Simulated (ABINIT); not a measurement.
# PtSeS (P3m1): G0W0 with and without spin-orbit coupling, part 2 of 2

Is the spin-orbit change of the gap of PtSeS (P3m1) the same in DFT and in GW?

ABINIT 10.8.3; PBEsol and many-body steps on it, plane waves. Known limits of the many-body steps: not at the basis limit; screening head approximate; no spin polarisation; d states lean on the start; no spin-orbit coupling in some runs; coarse k mesh.

So far. Step 4 (Scalar-relativistic): The gap on the mesh goes from 0.41 eV to 1.18 eV, a correction of +0.76 eV. Step 5 (Empty states on the mesh, 3×3×2 mesh, 120 bands): On this mesh the gap is 0.391 eV.

### 7. With spin-orbit coupling

This step: G0W0 on PBEsol with spin-orbit coupling, plane waves, norm-conserving pseudopotentials.

run.abi

```
acell 3*1.0 Angstrom
rprim 
  3.682483399834 -0.000000000008 0.000000000000
  -1.841241699910 3.189124173275 0.000000000000
  0.000000000000 0.000000000000 5.426380000000
ntypat 3
znucl 78 34 16
natom 3
typat 1 2 3
xred 
  0.333333333333 0.666666666667 0.008069000000
  -0.000000000000 0.000000000000 0.761670000000
  0.666666666667 0.333333333333 0.230261000000
pp_dirpath "pseudos"
pseudos "Pt.upf, Se.upf, S.upf"
ecut 48
nspinor 2
ngkpt 3 3 2
nshiftk 1
shiftk 0 0 0
kptopt 1
chksymbreak 0
istwfk *1
occopt 1
irdwfk 1
optdriver 4
nband 110
gwcalctyp 0
ecutsigx 48
symsigma 0
nkptgw 2
kptgw 
  0.0000000000 0.0000000000 0.0000000000
  0.3333333333 0.3333333333 0.0000000000
bdgw 
  45 52
  46 51
ecuteps 3.6
irdscr 1
ppmodel 1
indata_prefix "in"
outdata_prefix "out"
tmpdata_prefix "tmp"
```

Started as:

```
> OMP_NUM_THREADS=1 mpirun -n 8 abinit run.abi > log
```

Numbers of over 12 decimals in the logs are rounded to 6 here.

The log of the run:

```text
.Version 10.8.3 of ABINIT. v10.8.2 released Aug 2026.

 Symmetries : space group P3 m 1 (#156); Bravais hP (primitive hexag.)
[... echo of the input left out ...]
== DATASET  1 ==================================================================
-   mpi_nproc: 8, omp_nthreads: 1 (-1 if OMP is not activated)

--- !DatasetInfo
iteration_state: {dtset: 1, }
dimensions: {natom: 3, nkpt: 6, mband: 110, nsppol: 1, nspinor: 2, nspden: 1, mpw: 6848, }
cutoff_energies: {ecut:  48.0, pawecutdg:  -1.0, }
electrons: {nelect:   4.80000000E+01, charge:   0.00000000E+00, occopt:   1.00000000E+00, tsmear:   1.00000000E-02, }

 SIGMA: Calculation of the GW corrections

 Based on a program developped by R.W. Godby, V. Olevano, G. Onida, and L. Reining.
 Incorporated in ABINIT by V. Olevano, G.-M. Rignanese, and M. Torrent.
.Using double precision arithmetic ; gwpc =  8

[... cell and pseudopotentials left out ...]
--------------------------------------------------------------------------------

 ==== K-mesh for the wavefunctions ====
 Number of points in the irreducible wedge :     6
[... list of points left out ...]
 Together with  6 symmetry operations and time-reversal symmetry
 yields    18 points in the full Brillouin Zone.

 ==== Q-mesh for screening function ====
 Number of points in the irreducible wedge :     6
[... list of points left out ...]
 Together with  6 symmetry operations and time-reversal symmetry
 yields    18 points in the full Brillouin Zone.

 vcoul_init : cutoff-mode = AUXILIARY_FUNCTION
 q-points for optical limit:   1
     1)      0.000010    0.000020    0.000030
 setmesh: FFT mesh size selected  =    40x   40x   64
          total number of points  =       102400

 Number of electrons calculated from density =   48.0000; Expected =   48.0000
[...]
number of omega for Sigma on real axis              0
 max omega for Sigma on real axis  [eV]           0.00
 zcut for avoiding poles [eV]                     0.10

 EPSILON^-1 parameters (SCR file):
 dimension of the eps^-1 matrix on file            135
 dimension of the eps^-1 matrix used               135
 number of plane-waves for wavefunctions          6775
 number of bands                                   110
 number of q-points in IBZ                           6
 number of frequencies                               2
 number of real frequencies                          1
 number of imag frequencies                          1

 matrix elements of self-energy operator (all in [eV])

 Perturbative Calculation

--- !SelfEnergy_ee
iteration_state: {dtset: 1, }
kpoint     : [   0.000,    0.000,    0.000, ]
spin       : 1
KS_gap     :    1.916
QP_gap     :    2.738
Delta_QP_KS:    0.822
data: !SigmaeeData |
     Band     E0 <VxcDFT>   SigX SigC(E0)      Z dSigC/dE  Sig(E)    E-E0       E
       45   6.266 -14.427 -16.217   2.184   0.794  -0.259 -14.114   0.313   6.578
       46   6.266 -14.427 -16.217   2.184   0.794  -0.259 -14.114   0.313   6.578
       47   6.990 -14.180 -15.370   1.699   0.790  -0.266 -13.778   0.401   7.392
[...]
--- !SelfEnergy_ee
iteration_state: {dtset: 1, }
kpoint     : [   0.333,    0.333,    0.000, ]
spin       : 1
KS_gap     :    1.586
QP_gap     :    2.154
Delta_QP_KS:    0.568
data: !SigmaeeData |
     Band     E0 <VxcDFT>   SigX SigC(E0)      Z dSigC/dE  Sig(E)    E-E0       E
[...]
50   7.481 -17.258 -13.604  -2.113   0.797  -0.254 -16.029   1.229   8.710
       51   7.666 -16.647 -12.958  -2.249   0.798  -0.253 -15.498   1.149   8.815

== END DATASET(S) ==============================================================
================================================================================

 -outvars: echo values of variables after computation  --------
           etotal      0.0000000000E+00
            nband         110
             nkpt           6
          spgroup         156
 [... the other variables as echoed above ...]

 Calculation completed.
```

Wall time 36 s (8 MPI ranks of Arm Neoverse N1, shared host); peak memory 2.3 GiB.

Numbers from this step:

```yaml
g0w0_gap_on_the_points_computed: 1.142 eV
starting_gap_on_the_mesh: 0.3913 eV
k_of_the_valence_top: 0, 0, 0
k_of_the_conduction_bottom: 0.3333, 0.3333, 0
z_at_the_valence_top: 0.79
z_at_the_conduction_bottom: 0.798
least_direct_g0w0_gap_on_the_computed_points: 2.154 eV
```

Against G0W0 in ABINIT (3×3×2 mesh, 55 bands, screening to 98 eV, Godby-Needs plasmon pole), the gap moves by −0.034 eV.

### 8. Side by side

Times are wall times on 8 MPI ranks of Arm Neoverse N1, shared host, good to a factor of about two. A run's time includes the screening step that it read.

| run | mesh | bands | screening cutoff (eV) | DFT gap (eV) | gap on the mesh (eV) | direct (eV) | ε∞ used | time |
| --- | --- | --- | --- | --- | --- | --- | --- | --- |
| scalar-relativistic | 3×3×2 | 55 | 98 | 0.415 | 1.176 | 2.399 | 13.60 | 18 s |
| with spin-orbit coupling | 3×3×2 | 110 | 98 | 0.391 | 1.142 | 2.154 | 13.44 | 1.7 min |

### 9. What came out

```yaml
scalar_relativistic: 1.176 eV
with_spin_orbit_coupling: 1.142 eV
known_limits: not at the basis limit; screening head approximate; no spin polarisation; d states lean on the start; no spin-orbit coupling in some runs; coarse k mesh
```

With spin-orbit coupling: −0.034 eV against scalar-relativistic, −0.024 eV of it in the start. Bands and cutoff are finite, so the gap is not at the basis limit. The miss can reach some tenths of an eV and take either sign; the mesh is an error of its own. In the G0W0 runs levels were corrected at 2 k points alone, so a gap called «on the mesh» is the least over those, and an edge elsewhere would be missed. The 3×3×2 mesh is coarse for this cell, which bears on the long-range parts of exchange and screening. The long-wavelength limit of the screening leaves out the non-local commutator, which shifts ε∞. The runs have no spin polarisation. For a closed low-spin shell that is the natural state; where a d or f shell is open it is a constraint, and the gap is then not the crystal's own. With d states at the gap, one-shot GW leans hard on its start.

[Paths, hosts, dates, memory and timing lines, banners, echoed tables and standing remarks are left out of the program output.]

[Logs are printed without paths, hosts, clocks, repeated set-up lines and the standing remarks that a program may print on its own settings, such as how far it seeks lower states.]

[Runs of the session that timed out or met a known fault of the program may be left out.]

[Hosts, paths, dates, database ids (printed as entryN), source tags and the programs' standing remarks are cut or masked in the printed files.]

[G0W0 gaps are taken among the corrected bands and points alone; a level outside them can change the order at an edge.]

[Where the unnamed code stands beside ABINIT at settings called matched, ABINIT's density can come from a denser mesh and the files from another edition; pairs whose starting gaps differed by over 0.03 eV were left out, so agreement reads better than it is.]
